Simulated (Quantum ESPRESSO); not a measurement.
# GaP: band edges against volume

How do the gap and the masses of GaP follow its volume? The cell was relaxed beforehand at this level; its volume lies 3.1 % over that of the starting entry.

Method: DFT PBE, scalar-relativistic, plane waves, PseudoDojo norm-conserving pseudopotentials, table sr-pbe-0.4.1-standard, in Quantum ESPRESSO 7.5.

## 1. Set-up

Symmetry: F-43m, No. 216, cubic system. The conventional cell has a = 5.507 Å, b = 5.507 Å, c = 5.507 Å, α = 90.00°, β = 90.00°, γ = 90.00°. Nearest to Ga lie 4 P at 2.38 Å. Nearest to P lie 4 Ga at 2.38 Å. Farther neighbours are not listed.

Structure file:

```cif
data_structure
_symmetry_space_group_name_H-M 'P 1'
_symmetry_Int_Tables_number 1
_cell_length_a 3.8938
_cell_length_b 3.8938
_cell_length_c 3.8938
_cell_angle_alpha 60.000
_cell_angle_beta 60.000
_cell_angle_gamma 60.000
_cell_volume 41.75
loop_
_atom_site_label
_atom_site_type_symbol
_atom_site_fract_x
_atom_site_fract_y
_atom_site_fract_z
_atom_site_occupancy
Ga1 Ga 0.00000 0.00000 0.00000 1
P2 P 0.75000 0.75000 0.75000 1
```

## 2. Ground state

The ground state of the cell from which the strained cells are made.

The input, scf.in:

```
 &control
    calculation='scf',
    prefix='x',
    outdir='./tmp',
    pseudo_dir='./pseudo',
    tprnfor=.true.,
    tstress=.true.,
 /
 &system
    ibrav=0,
    nat=2,
    ntyp=2,
    ecutwfc=80.0,
    occupations='fixed',
    nbnd=11,
 /
 &electrons
    conv_thr=1.0d-12,
    mixing_beta=0.7,
    electron_maxstep=100,
 /
ATOMIC_SPECIES
 Ga     69.7230  Ga.upf
 P      30.9738  P.upf
CELL_PARAMETERS angstrom
     0.000000000    2.753340216    2.753340216
     2.753340216    0.000000000    2.753340216
     2.753340216    2.753340216    0.000000000
ATOMIC_POSITIONS crystal
 Ga     0.000000000   0.000000000   0.000000000
 P      0.750000000   0.750000000   0.750000000
K_POINTS automatic
 8 8 8 0 0 0
```

The run is started by

```sh
$ OMP_NUM_THREADS=1 mpirun -n 4 pw.x -nk 4 -in scf.in > scf.out
```

What it wrote:

```text
Program PWSCF v.7.5

     This program is part of the open-source Quantum ESPRESSO suite
     for quantum simulation of materials; please cite
         "P. Giannozzi et al., J. Phys.:Condens. Matter 21 395502 (2009);
         "P. Giannozzi et al., J. Phys.:Condens. Matter 29 465901 (2017);
         "P. Giannozzi et al., J. Chem. Phys. 152 154105 (2020);
     in publications or presentations arising from this work. More details at

     Message from routine setup:
[...]
Total force =     0.000000     Total SCF correction =     0.000000

     Computing stress (Cartesian axis) and pressure

          total   stress  (Ry/bohr**3)                   (kbar)     P=        0.43
   0.00000290  -0.00000000  -0.00000000            0.43       -0.00       -0.00
  -0.00000000   0.00000290  -0.00000000           -0.00        0.43       -0.00
  -0.00000000   0.00000000   0.00000290           -0.00        0.00        0.43

     Writing all to output data dir ./tmp/x.save/ :
     XML data file, charge density, pseudopotentials, collected wavefunctions

   JOB DONE.
[key lines of the parts left out:]
!    total energy              =    -166.85805766 Ry
convergence has been achieved in  11 iterations
```

Elapsed: 7.2 s, on 4 MPI ranks of Arm Neoverse V2, shared host; peak memory 0.08 GiB.

This step gave:

* free energy: -2270.2195 eV
* energy per atom: -1135.1098 eV
* volume per atom: 20.87 Å³
* pressure: 0.04300 GPa
* gap on the ground-state mesh: 1.566 eV

At this level the gap is 1.57 eV on the k-mesh of the self-consistent run, which can miss the band edges.

## 3. Cell, V/V0 = 1

The unstrained member of the series.

Changes to scf.in since step 2:

```diff
@@ -13,7 +13,8 @@
     ecutwfc=80.0,
-    occupations='fixed',
-    nbnd=11,
+    occupations='smearing',
+    smearing='gaussian',
+    degauss=0.001,
  /
  &electrons
-    conv_thr=1.0d-12,
+    conv_thr=1.0d-10,
     mixing_beta=0.7,
```

What it wrote:

```text
[banner, memory and clock lines left out]
Program PWSCF v.7.5

     Message from routine setup:
     using ibrav=0 with symmetry is DISCOURAGED, use correct ibrav instead

     G-vector sticks info

     bravais-lattice index     =            0
     lattice parameter (alat)  =       7.3582  a.u.
     unit-cell volume          =     281.7126 (a.u.)^3
     number of atoms/cell      =            2
     number of atomic types    =            2
[...]
Total force =     0.000000     Total SCF correction =     0.000000

     Computing stress (Cartesian axis) and pressure

          total   stress  (Ry/bohr**3)                   (kbar)     P=        0.44
   0.00000298   0.00000000   0.00000000            0.44        0.00        0.00
   0.00000000   0.00000298  -0.00000000            0.00        0.44       -0.00
   0.00000000  -0.00000000   0.00000298            0.00       -0.00        0.44

     XML data file, charge density, pseudopotentials, collected wavefunctions
[key lines of the parts left out:]
!    total energy              =    -166.85805766 Ry
the Fermi energy is     8.2339 ev
convergence has been achieved in   9 iterations
```

Run time: 7.1 s. Hardware: 4 MPI ranks; peak memory 0.08 GiB.

The pressure is 0.04 GPa.

The run ends at a pressure of 0.04 GPa.

## 4. Band edges, V/V0 = 1

Central differences along 13 directions give the curvature at each extremum. Two step lengths are used, which the caption names.

The input, bands.in:

```
 &control
  verbosity = 'high'
    calculation='bands',
    prefix='x',
    outdir='./tmp',
    pseudo_dir='./pseudo',
 /
 &system
  nbnd = 17
    ibrav=0,
    nat=2,
    ntyp=2,
    ecutwfc=80.0,
    occupations='smearing',
    smearing='gaussian',
    degauss=0.001,
 /
 &electrons
  diago_full_acc = .true.
  diago_thr_init = 1.0d-9
    conv_thr=1.0d-10,
    mixing_beta=0.7,
    electron_maxstep=100,
 /
ATOMIC_SPECIES
 Ga     69.7230  Ga.upf
 P      30.9738  P.upf
CELL_PARAMETERS angstrom
     0.000000000    2.753340216    2.753340216
     2.753340216    0.000000000    2.753340216
     2.753340216    2.753340216    0.000000000
ATOMIC_POSITIONS crystal
 Ga     0.000000000   0.000000000   0.000000000
 P      0.750000000   0.750000000   0.750000000
K_POINTS crystal
 212
   0.000000000  0.000000000  0.000000000 1
   0.000000000  0.003505662  0.003505662 1
   0.003505662  0.000000000  0.003505662 1
   0.003505662  0.003505662  0.000000000 1
   0.002478877  0.002478877  0.004957754 1
  -0.002478877  0.002478877  0.000000000 1
   0.002478877  0.004957754  0.002478877 1
  -0.002478877  0.000000000  0.002478877 1
      [... 204 more points cut here ...]
```

The run is started by

```sh
$ OMP_NUM_THREADS=1 mpirun -n 4 pw.x -nk 4 -in bands.in > bands.out
```

What it wrote:

```text
[banner, memory and clock lines left out]
Program PWSCF v.7.5

     Atomic positions and unit cell read from directory:
     ./tmp/x.save/

     Message from routine setup:
     using ibrav=0 with symmetry is DISCOURAGED, use correct ibrav instead

     G-vector sticks info

     bravais-lattice index     =            0
     lattice parameter (alat)  =       7.3582  a.u.
     unit-cell volume          =     281.7126 (a.u.)^3
     number of atoms/cell      =            2
     number of atomic types    =            2
     number of electrons       =        18.00
[...]
k = 0.0050 0.0000-0.0000 (  3479 PWs)   bands (ev):

    -7.3003  -7.3003  -7.3003  -7.2122  -7.2122  -5.0505   7.2126   7.2145
[...]
19.5782

          k = 0.0000 0.0050-0.0000 (  3479 PWs)   bands (ev):

[...]
19.5782

          k =-0.0000 0.0000 0.0050 (  3479 PWs)   bands (ev):

[...]
19.5782

     [... levels at further points cut ...]
          k = 0.0107-0.0107-0.0107 (  3461 PWs)   bands (ev):

    -7.3005  -7.3002  -7.3002  -7.2122  -7.2122  -5.0479   7.1709   7.2114
     7.2114   8.8143  11.1154  11.1177  11.1177  15.9108  16.8898  16.8898
    19.5614

     XML data file, pseudopotentials, collected wavefunctions
```

Run time: 34 s. Hardware: 4 MPI ranks; peak memory 0.08 GiB.

Principal masses from central differences at 0.008 and 0.03 1/Å; none where several bands meet, where no mass tensor could be fitted or where the gap at the point is too small for a parabola; 0.04 and 0.08 1/Å away from Γ, extrapolated to zero step, since the plane-wave count jumps with k. Band extrema:

```
      band     point  k1      k2      k3  valleys in the zone  degeneracy  E - E_VBM (eV)  direct gap there (eV)  m1 (m_e)  m2 (m_e)  m3 (m_e)  DOS mass of one valley (m_e)  conductivity mass (m_e)  non-parabolicity (1/eV)
conduction         Γ   0       0       0                    1           1           1.566                  1.566    0.0997    0.0997    0.0997                        0.0997                   0.0997                     0.84
conduction         L   0       0     0.5                    4           1           1.578                   2.65     0.134     0.134      1.79                         0.317                    0.193                        -
conduction  Γ-X 0.85   0  0.4235  0.4235                    6           1           1.644                  4.124     0.232     0.232      1.01                         0.379                    0.312                        -
   valence         Γ   0       0       0                    1           3               0                  1.566         -         -         -                             -                        -                        -
```

The gap is 1.566 eV. Spin–orbit coupling, left out, would remix the top valence bands.

## 5. Cell, V/V0 = 0.98

The volume is imposed; shape and ions relax where symmetry leaves them free.

The cell differs from the one that the last finished run ended in (a 3.894 → 3.868 Å, b 3.894 → 3.868 Å, c 3.894 → 3.868 Å).

Changes to scf.in since step 3:

```diff
@@ -26,5 +26,5 @@
 CELL_PARAMETERS angstrom
-     0.000000000    2.753340216    2.753340216
-     2.753340216    0.000000000    2.753340216
-     2.753340216    2.753340216    0.000000000
+     0.000000000    2.734860866    2.734860866
+     2.734860866    0.000000000    2.734860866
+     2.734860866    2.734860866    0.000000000
 ATOMIC_POSITIONS crystal
```

The run is started by

```sh
$ OMP_NUM_THREADS=1 mpirun -n 4 pw.x -nk 4 -in scf.in > scf.out
```

What it wrote:

```text
[banner, memory and clock lines left out]
Program PWSCF v.7.5

     Message from routine setup:
     using ibrav=0 with symmetry is DISCOURAGED, use correct ibrav instead

     G-vector sticks info

     bravais-lattice index     =            0
     lattice parameter (alat)  =       7.3089  a.u.
     unit-cell volume          =     276.0783 (a.u.)^3
     number of atoms/cell      =            2
     number of atomic types    =            2
[...]
Total force =     0.000000     Total SCF correction =     0.000000

     Computing stress (Cartesian axis) and pressure

          total   stress  (Ry/bohr**3)                   (kbar)     P=       16.66
   0.00011328   0.00000000  -0.00000000           16.66        0.00       -0.00
   0.00000000   0.00011328  -0.00000000            0.00       16.66       -0.00
  -0.00000000  -0.00000000   0.00011328           -0.00       -0.00       16.66

     XML data file, charge density, pseudopotentials, collected wavefunctions
[key lines of the parts left out:]
!    total energy              =    -166.85772362 Ry
the Fermi energy is     8.5730 ev
convergence has been achieved in   8 iterations
```

Elapsed: 6.5 s, on 4 MPI ranks; peak memory 0.2 GiB; 26 s of CPU time.

The pressure is 1.67 GPa.

The run ends at a pressure of 1.67 GPa.

## 6. Band edges, V/V0 = 0.98

The input, bands.in:

```
 &control
  verbosity = 'high'
    calculation='bands',
    prefix='x',
    outdir='./tmp',
    pseudo_dir='./pseudo',
 /
 &system
  nbnd = 17
    ibrav=0,
    nat=2,
    ntyp=2,
    ecutwfc=80.0,
    occupations='smearing',
    smearing='gaussian',
    degauss=0.001,
 /
 &electrons
  diago_full_acc = .true.
  diago_thr_init = 1.0d-9
    conv_thr=1.0d-10,
    mixing_beta=0.7,
    electron_maxstep=100,
 /
ATOMIC_SPECIES
 Ga     69.7230  Ga.upf
 P      30.9738  P.upf
CELL_PARAMETERS angstrom
     0.000000000    2.734860866    2.734860866
     2.734860866    0.000000000    2.734860866
     2.734860866    2.734860866    0.000000000
ATOMIC_POSITIONS crystal
 Ga     0.000000000   0.000000000   0.000000000
 P      0.750000000   0.750000000   0.750000000
K_POINTS crystal
 212
   0.000000000  0.000000000  0.000000000 1
   0.000000000  0.003482133  0.003482133 1
   0.003482133  0.000000000  0.003482133 1
   0.003482133  0.003482133  0.000000000 1
   0.002462240  0.002462240  0.004924480 1
  -0.002462240  0.002462240  0.000000000 1
   0.002462240  0.004924480  0.002462240 1
  -0.002462240  0.000000000  0.002462240 1
      [... 204 more points cut here ...]
```

The run is started by

```sh
$ OMP_NUM_THREADS=1 mpirun -n 4 pw.x -nk 4 -in bands.in > bands.out
```

What it wrote:

```text
[banner, memory and clock lines left out]
Program PWSCF v.7.5

     Atomic positions and unit cell read from directory:
     ./tmp/x.save/

     Message from routine setup:
     using ibrav=0 with symmetry is DISCOURAGED, use correct ibrav instead

     G-vector sticks info

     bravais-lattice index     =            0
     lattice parameter (alat)  =       7.3089  a.u.
     unit-cell volume          =     276.0783 (a.u.)^3
     number of atoms/cell      =            2
     number of atomic types    =            2
     number of electrons       =        18.00
[...]
k = 0.0049 0.0000-0.0000 (  3383 PWs)   bands (ev):

    -7.0721  -7.0720  -7.0720  -6.9780  -6.9780  -4.9388   7.4726   7.4743
[...]
19.9005

          k = 0.0000 0.0049-0.0000 (  3383 PWs)   bands (ev):

[...]
19.9005

          k =-0.0000 0.0000 0.0049 (  3383 PWs)   bands (ev):

[...]
19.9005

     [... levels at further points cut ...]
          k = 0.0107-0.0107-0.0107 (  3371 PWs)   bands (ev):

    -7.0722  -7.0720  -7.0720  -6.9780  -6.9780  -4.9360   7.4329   7.4712
     7.4712   9.2369  11.3722  11.3742  11.3742  16.2574  17.1767  17.1767
    19.8837

     XML data file, pseudopotentials, collected wavefunctions
```

Wall time 34 s (4 MPI ranks); peak memory 0.2 GiB; 2.2 min of CPU time.

Principal masses from central differences at 0.008 and 0.03 1/Å; none where several bands meet, where no mass tensor could be fitted or where the gap at the point is too small for a parabola; 0.04 and 0.08 1/Å away from Γ, extrapolated to zero step, since the plane-wave count jumps with k. Band extrema:

```
      band     point  k1      k2      k3  valleys in the zone  degeneracy  E - E_VBM (eV)  direct gap there (eV)  m1 (m_e)  m2 (m_e)  m3 (m_e)  DOS mass of one valley (m_e)  conductivity mass (m_e)  non-parabolicity (1/eV)
conduction         Γ   0       0       0                    1           1           1.731                  1.731     0.108     0.108     0.108                         0.108                    0.108                     0.81
conduction         L   0     0.5       0                    4           1           1.639                   2.74     0.135     0.135       1.8                          0.32                    0.195                        -
conduction  Γ-X 0.85   0  0.4254  0.4254                    6           1           1.611                  4.163      0.23      0.23      1.03                          0.38                    0.311                        -
   valence         Γ   0       0       0                    1           3               0                  1.731         -         -         -                             -                        -                        -
```

The gap is 1.611 eV, +46 meV against the first member of the series.

## 7. Cell, V/V0 = 1.02

The cell differs from the one that the last finished run ended in (a 3.868 → 3.920 Å, b 3.868 → 3.920 Å, c 3.868 → 3.920 Å).

Changes to scf.in since step 5:

```diff
@@ -26,5 +26,5 @@
 CELL_PARAMETERS angstrom
-     0.000000000    2.734860866    2.734860866
-     2.734860866    0.000000000    2.734860866
-     2.734860866    2.734860866    0.000000000
+     0.000000000    2.771574789    2.771574789
+     2.771574789    0.000000000    2.771574789
+     2.771574789    2.771574789    0.000000000
 ATOMIC_POSITIONS crystal
```

The run is started by

```sh
$ OMP_NUM_THREADS=1 mpirun -n 4 pw.x -nk 4 -in scf.in > scf.out
```

What it wrote:

```text
[banner, memory and clock lines left out]
Program PWSCF v.7.5

     Message from routine setup:
     using ibrav=0 with symmetry is DISCOURAGED, use correct ibrav instead

     G-vector sticks info

     bravais-lattice index     =            0
     lattice parameter (alat)  =       7.4070  a.u.
     unit-cell volume          =     287.3468 (a.u.)^3
     number of atoms/cell      =            2
     number of atomic types    =            2
[...]
Total force =     0.000000     Total SCF correction =     0.000000

     Computing stress (Cartesian axis) and pressure

          total   stress  (Ry/bohr**3)                   (kbar)     P=      -14.14
  -0.00009611   0.00000000   0.00000000          -14.14        0.00        0.00
   0.00000000  -0.00009611   0.00000000            0.00      -14.14        0.00
   0.00000000   0.00000000  -0.00009611            0.00        0.00      -14.14

     XML data file, charge density, pseudopotentials, collected wavefunctions
[key lines of the parts left out:]
!    total energy              =    -166.85780063 Ry
the Fermi energy is     7.9060 ev
convergence has been achieved in   9 iterations
```

It took 7.1 s on 4 MPI ranks; peak memory 0.21 GiB.

The pressure is -1.41 GPa.

The run ends at a pressure of -1.41 GPa.

## 8. Band edges, V/V0 = 1.02

The input, bands.in:

```
 &control
  verbosity = 'high'
    calculation='bands',
    prefix='x',
    outdir='./tmp',
    pseudo_dir='./pseudo',
 /
 &system
  nbnd = 17
    ibrav=0,
    nat=2,
    ntyp=2,
    ecutwfc=80.0,
    occupations='smearing',
    smearing='gaussian',
    degauss=0.001,
 /
 &electrons
  diago_full_acc = .true.
  diago_thr_init = 1.0d-9
    conv_thr=1.0d-10,
    mixing_beta=0.7,
    electron_maxstep=100,
 /
ATOMIC_SPECIES
 Ga     69.7230  Ga.upf
 P      30.9738  P.upf
CELL_PARAMETERS angstrom
     0.000000000    2.771574789    2.771574789
     2.771574789    0.000000000    2.771574789
     2.771574789    2.771574789    0.000000000
ATOMIC_POSITIONS crystal
 Ga     0.000000000   0.000000000   0.000000000
 P      0.750000000   0.750000000   0.750000000
K_POINTS crystal
 212
   0.000000000  0.000000000  0.000000000 1
   0.000000000  0.003528879  0.003528879 1
   0.003528879  0.000000000  0.003528879 1
   0.003528879  0.003528879  0.000000000 1
   0.002495294  0.002495294  0.004990588 1
  -0.002495294  0.002495294  0.000000000 1
   0.002495294  0.004990588  0.002495294 1
  -0.002495294  0.000000000  0.002495294 1
      [... 204 more points cut here ...]
```

The run is started by

```sh
$ OMP_NUM_THREADS=1 mpirun -n 4 pw.x -nk 4 -in bands.in > bands.out
```

What it wrote:

```text
[banner, memory and clock lines left out]
Program PWSCF v.7.5

     Atomic positions and unit cell read from directory:
     ./tmp/x.save/

     Message from routine setup:
     using ibrav=0 with symmetry is DISCOURAGED, use correct ibrav instead

     G-vector sticks info

     bravais-lattice index     =            0
     lattice parameter (alat)  =       7.4070  a.u.
     unit-cell volume          =     287.3468 (a.u.)^3
     number of atoms/cell      =            2
     number of atomic types    =            2
     number of electrons       =        18.00
[...]
k = 0.0050-0.0000 0.0000 (  3479 PWs)   bands (ev):

    -7.5216  -7.5216  -7.5216  -7.4391  -7.4391  -5.1583   6.9632   6.9653
[...]
19.2673

          k =-0.0000 0.0050 0.0000 (  3479 PWs)   bands (ev):

[...]
19.2673

          k = 0.0000-0.0000 0.0050 (  3479 PWs)   bands (ev):

[...]
19.2673

     [... levels at further points cut ...]
          k = 0.0108-0.0108-0.0108 (  3479 PWs)   bands (ev):

    -7.5217  -7.5215  -7.5215  -7.4391  -7.4391  -5.1556   6.9189   6.9623
     6.9623   8.4078  10.8679  10.8703  10.8703  15.5776  16.6134  16.6134
    19.2506

     XML data file, pseudopotentials, collected wavefunctions
```

Run time: 35 s. Hardware: 4 MPI ranks; peak memory 0.21 GiB; 2.3 min of CPU time.

Principal masses from central differences at 0.008 and 0.03 1/Å; none where several bands meet, where no mass tensor could be fitted or where the gap at the point is too small for a parabola; 0.04 and 0.08 1/Å away from Γ, extrapolated to zero step, since the plane-wave count jumps with k. Band extrema:

```
      band     point  k1      k2      k3  valleys in the zone  degeneracy  E - E_VBM (eV)  direct gap there (eV)  m1 (m_e)  m2 (m_e)  m3 (m_e)  DOS mass of one valley (m_e)  conductivity mass (m_e)  non-parabolicity (1/eV)
conduction         Γ   0       0       0                    1           1           1.406                  1.406    0.0911    0.0911    0.0911                        0.0911                   0.0911                     0.89
conduction         L   0     0.5       0                    4           1           1.518                  2.563     0.132     0.132      1.79                         0.315                    0.192                        -
conduction  Γ-X 0.85   0  0.4226  0.4226                    6           1           1.673                  4.088     0.234     0.234      0.99                         0.379                    0.314                        -
   valence         Γ   0       0       0                    1           3               0                  1.406         -         -         -                             -                        -                        -
```

The gap is 1.406 eV, -160 meV against the first member of the series.

(Part 1 of 3 ends here.)

[Launcher and loader lines and one remark on files are left out of these logs.]

[Logs are printed without paths, hosts, clocks, repeated set-up lines and the standing remarks that a program may print on its own settings, such as how far it seeks lower states.]

[Hosts, paths, dates, database ids (printed as entryN), source tags and the programs' standing remarks are cut or masked in the printed files.]
